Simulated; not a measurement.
# Optical spectrum of PbSe (Clausthalite), level by level

Settings are changed, step by step, from a base run on PbSe (Clausthalite).

Main program and level: unnamed code; DFT, PBE, plane-wave PAW, default files, scalar-relativistic, independent-particle optical response without local fields.

Most raw output is cut from this account.

**1. The starting structure**

Symmetry: Fm-3m, No. 225, cubic system. Conventional cell: a = 6.121 Å, b = 6.121 Å, c = 6.121 Å, α = 90.00°, β = 90.00°, γ = 90.00°. Pb has 6 Se at 3.06 Å nearest. Nearest to Se lie 6 Pb at 3.06 Å. Farther neighbours and most contacts between anions are not listed.

As a file:

```cif
data_structure
_symmetry_space_group_name_H-M 'Fm-3m'
_symmetry_Int_Tables_number 225
_cell_length_a 6.1213
_cell_length_b 6.1213
_cell_length_c 6.1213
_cell_angle_alpha 90.000
_cell_angle_beta 90.000
_cell_angle_gamma 90.000
_cell_volume 229.37
loop_
_atom_site_label
_atom_site_type_symbol
_atom_site_symmetry_multiplicity
_atom_site_Wyckoff_symbol
_atom_site_fract_x
_atom_site_fract_y
_atom_site_fract_z
_atom_site_occupancy
Pb1 Pb 4 a 0.00000 0.00000 0.00000 1
Se1 Se 4 b 0.50000 0.00000 0.00000 1
```

**2. Spectrum**

The spectrum is a sum over vertical transitions between filled and empty bands at the fixed density, so many empty bands are needed.

input.yaml reads:

```yaml
crystal:
  lattice:
    - [0.0, 3.06065, 3.06065]
    - [3.06065, 0.0, 3.06065]
    - [3.06065, 3.06065, 0.0]
  atoms:
    - { symbol: Pb, position: [0.0, 0.0, 0.0] }
    - { symbol: Se, position: [0.5, 0.5, 0.5] }
kpoints:
  mp_grid: { grid: [6, 6, 6] }
scf:
  occupations: { method: gaussian, width: 0.02 }
hamiltonian:
  xc: pbe
  pseudopotentials: { kind: paw }
output:
  optics:
    e_range: [0, 22]
    de: 0.05
    sigma: 0.1
    nscf_kmesh: { grid: [10, 10, 10] }
    bands: { spectra_wanted_up_to: 22 }
```

The run is started by

```
$ dft run input.yaml --threads 4 --pin off --max-ram 8192MiB --backend cpu --events-out ev --progress --plain --runs-dir out
```

Elapsed: 9.6 s, on 4 threads of Arm Neoverse V1, shared host; peak memory 0.81 GiB; 35 s of CPU time.

Read-outs, printed or worked out from the files:

```
electronic dielectric constant ε∞, mean over x, y and z (by symmetry where fewer were run)                                                          : 22.89
absorption onset, first axis (α over 10⁴ cm⁻¹, or the direct gap if that lies higher)                                                               : 0.5418 eV
main peak of Im epsilon, first axis                                                                                                                 : 2.546 eV
centre of weight of the strongest loss peak in the window                                                                                           : 14.91 eV
photocurrent from vertical transitions in a film 500 nm thick on a perfect mirror (two passes), AM1.5G, no front reflection, all carriers collected : 64.36 mA/cm²
least direct gap on the mesh                                                                                                                        : 0.2874 eV
bands summed                                                                                                                                        : 49
spectra valid up to                                                                                                                                 : 33.24 eV
program's estimate of the k-sum error in Im epsilon                                                                                                 : 0.29 %
electrons in the f-sum                                                                                                                              : 20.84
```

The Im ε, any direction has structure finer than the step of the table below, so its rows give means over 1 eV, whole bins alone (the curve runs from 0 to 22 eV). Peaks (eV: height): 2.5: 52.8.

The Im ε, any direction by photon energy; means over each step:

| photon energy (eV) | Im ε, any direction |
| --- | --- |
| 1 | 4.90 |
| 2 | 27.5 |
| 3 | 29.3 |
| 4 | 8.75 |
| 5 | 3.56 |
| 6 | 2.59 |
| 7 | 3.11 |
| 8 | 3.79 |
| 9 | 2.42 |
| 10 | 2.04 |
| 11 | 1.53 |
| 12 | 1.15 |
| 13 | 0.811 |
| 14 | 0.463 |
| 15 | 0.345 |
| 16 | 0.323 |
| 17 | 0.310 |
| 18 | 0.503 |
| 19 | 0.623 |
| 20 | 0.465 |
| 21 | 0.549 |

**3. Sum at the mesh points, 10×10×10**

Without k·p interpolation the sum runs over the mesh points alone, as most programs do it; it is cheaper and noisier.

Edit input.yaml of step 2 so:

```diff
@@ -21,2 +21,3 @@
     nscf_kmesh: { grid: [10, 10, 10] }
+    kdotp_interpolation: "off"
     bands: { spectra_wanted_up_to: 22 }
```

Run time: 4.6 s. Hardware: 4 threads; peak memory 0.42 GiB.

Read-outs, printed or worked out from the files:

| Item | Value |
| --- | --- |
| electronic dielectric constant ε∞, mean over x, y and z (by symmetry where fewer were run) | 28.11 |
| centre of weight of the strongest loss peak in the window | 15.05 eV |
| spectra valid up to | 33.35 eV |
| electrons in the f-sum | 20.78 |

The sum runs over mesh points 0.18 Å⁻¹ apart with no interpolation, so peaks are partly noise of the mesh and static values carry its error.

The Im ε has structure finer than the step of the table below, so its rows give means over 1 eV, whole bins alone (the curve runs from 0 to 22 eV). Peaks (eV: height): base run 2.5: 52.8; sum at the mesh points, 10×10×10 0.3: 16.1, 2.0: 27.5, 2.4: 95.9, 3.2: 26.9.

The runs together. Table of Im ε by photon energy; means over each step:

| photon energy (eV) | base run | sum at the mesh points, 10×10×10 |
| --- | --- | --- |
| 1 | 4.90 | 4.22 |
| 2 | 27.5 | 32.5 |
| 3 | 29.3 | 22.7 |
| 4 | 8.75 | 9.40 |
| 5 | 3.56 | 3.66 |
| 6 | 2.59 | 2.71 |
| 7 | 3.11 | 2.97 |
| 8 | 3.79 | 3.80 |
| 9 | 2.42 | 2.37 |
| 10 | 2.04 | 2.08 |
| 11 | 1.53 | 1.51 |
| 12 | 1.15 | 1.19 |
| 13 | 0.811 | 0.849 |
| 14 | 0.463 | 0.456 |
| 15 | 0.345 | 0.340 |
| 16 | 0.323 | 0.331 |
| 17 | 0.310 | 0.280 |
| 18 | 0.503 | 0.536 |
| 19 | 0.623 | 0.600 |
| 20 | 0.465 | 0.456 |
| 21 | 0.549 | 0.568 |

ε∞ goes from 22.9 to 28.1, the least direct gap stays at 0.287 eV and the centre of weight of the strongest loss peak goes from 14.9 to 15.1 eV, in 48 % of the base run's time.

**4. Norm-conserving files**

Against step 2, at the same geometry, the potentials and the cutoff change.

Another family of potentials for the same physics.

This step: DFT, PBE, plane waves, norm-conserving files, scalar-relativistic, independent-particle optical response without local fields.

Edit input.yaml of step 3 so:

```diff
@@ -14,3 +14,3 @@
   xc: pbe
-  pseudopotentials: { kind: paw }
+  pseudopotentials: { kind: nc }
 output:
@@ -21,3 +21,2 @@
     nscf_kmesh: { grid: [10, 10, 10] }
-    kdotp_interpolation: "off"
     bands: { spectra_wanted_up_to: 22 }
```

The cutoff isn't typed and follows the default for these files.

Elapsed: 22 s, on 4 threads; peak memory 1.1 GiB.

This step gave:

- electronic dielectric constant ε∞, mean over x, y and z (by symmetry where fewer were run): 22.74
- absorption onset, first axis (α over 10⁴ cm⁻¹, or the direct gap if that lies higher): 0.5450 eV
- main peak of Im epsilon, first axis: 2.552 eV
- centre of weight of the strongest loss peak in the window: 14.77 eV
- photocurrent from vertical transitions in a film 500 nm thick on a perfect mirror (two passes), AM1.5G, no front reflection, all carriers collected: 64.28 mA/cm²
- least direct gap on the mesh: 0.2917 eV
- bands summed: 50
- spectra valid up to: 33.96 eV
- program's estimate of the k-sum error in Im epsilon: 0.3 %
- electrons in the f-sum: 22.27

The Im ε has structure finer than the step of the table below, so its rows give means over 1 eV, whole bins alone (the curve runs from 0 to 22 eV). Peaks (eV: height): base run 2.5: 52.8; norm-conserving files 2.5: 52.6.

The runs together. The Im ε by photon energy; means over each step:

| photon energy (eV) | base run | norm-conserving files |
| --- | --- | --- |
| 1 | 4.90 | 4.83 |
| 2 | 27.5 | 27.1 |
| 3 | 29.3 | 29.3 |
| 4 | 8.75 | 8.76 |
| 5 | 3.56 | 3.55 |
| 6 | 2.59 | 2.58 |
| 7 | 3.11 | 3.08 |
| 8 | 3.79 | 3.74 |
| 9 | 2.42 | 2.39 |
| 10 | 2.04 | 2.01 |
| 11 | 1.53 | 1.50 |
| 12 | 1.15 | 1.13 |
| 13 | 0.811 | 0.792 |
| 14 | 0.463 | 0.448 |
| 15 | 0.345 | 0.332 |
| 16 | 0.323 | 0.311 |
| 17 | 0.310 | 0.301 |
| 18 | 0.503 | 0.493 |
| 19 | 0.623 | 0.625 |
| 20 | 0.465 | 0.469 |
| 21 | 0.549 | 0.555 |

ε∞ goes from 22.9 to 22.7, the least direct gap goes from 0.287 to 0.292 eV, the onset goes from 0.542 to 0.545 eV and the main peak stays at 2.55 eV, at 2.3 times the base run's time.

**5. The ladder**

Times are for 4 threads of Arm Neoverse V1, shared host. The runs compared:

| no. | run | electronic dielectric constant ε∞, mean over x, y and z (by symmetry where fewer were run) | centre of weight of the strongest loss peak in the window (eV) | least direct gap on the mesh (eV) | time | memory (GiB) |
| --- | --- | --- | --- | --- | --- | --- |
| 1 | spectrum | 22.89 | 14.91 | 0.2874 | 9.6 s | 0.81 |
| 2 | sum at the mesh points, 10×10×10 (k not converged) | 28.11 | 15.05 | 0.2874 | 4.6 s | 0.42 |
| 3 | norm-conserving files | 22.74 | 14.77 | 0.2917 | 22 s | 1.1 |

**6. Results**

| Item | Value |
| --- | --- |
| electronic dielectric constant ε∞, mean over x, y and z (by symmetry where fewer were run) (independent particles) | 22.9 |
| absorption onset, first axis (α over 10⁴ cm⁻¹, or the direct gap if that lies higher) | 0.542 eV |
| main peak of Im epsilon, first axis | 2.55 eV |
| centre of weight of the strongest loss peak in the window, first axis | 14.9 eV |
| photocurrent from vertical transitions in a film 500 nm thick on a perfect mirror (two passes), AM1.5G, no front reflection, all carriers collected | 64.4 mA/cm² |

In words: ε∞ moves most in “sum at the mesh points, 10×10×10” (+23 %). It changes by under 1 % in “norm-conserving files”. The absorption coefficient passes 10⁴ cm⁻¹ at 0.54 eV, in the infrared, so it absorbs across the visible. Across the runs of step 5 the electronic dielectric constant ε∞, mean over x, y and z (by symmetry where fewer were run) runs from 22.7 (norm-conserving files) to 28.1 (sum at the mesh points, 10×10×10 (k not converged)), while the wall time spans a factor of 4.7. Excitons and phonon-assisted transitions are missing, and so are local fields; PBE gaps are as a rule too small, which pulls the onset down and ε∞ up, while the missing spin-orbit coupling works the other way with such heavy atoms. In the base run ε includes the program's bounded estimate of what the bands above those summed add. Spin-orbit coupling is left out although heavy atoms are present.

[Logs are printed without paths, hosts, clocks, repeated set-up lines and the standing remarks that a program may print on its own settings, such as how far it seeks lower states.]

[Hosts, paths, dates, database ids (printed as entryN), source tags and the programs' standing remarks are cut or masked in the printed files.]
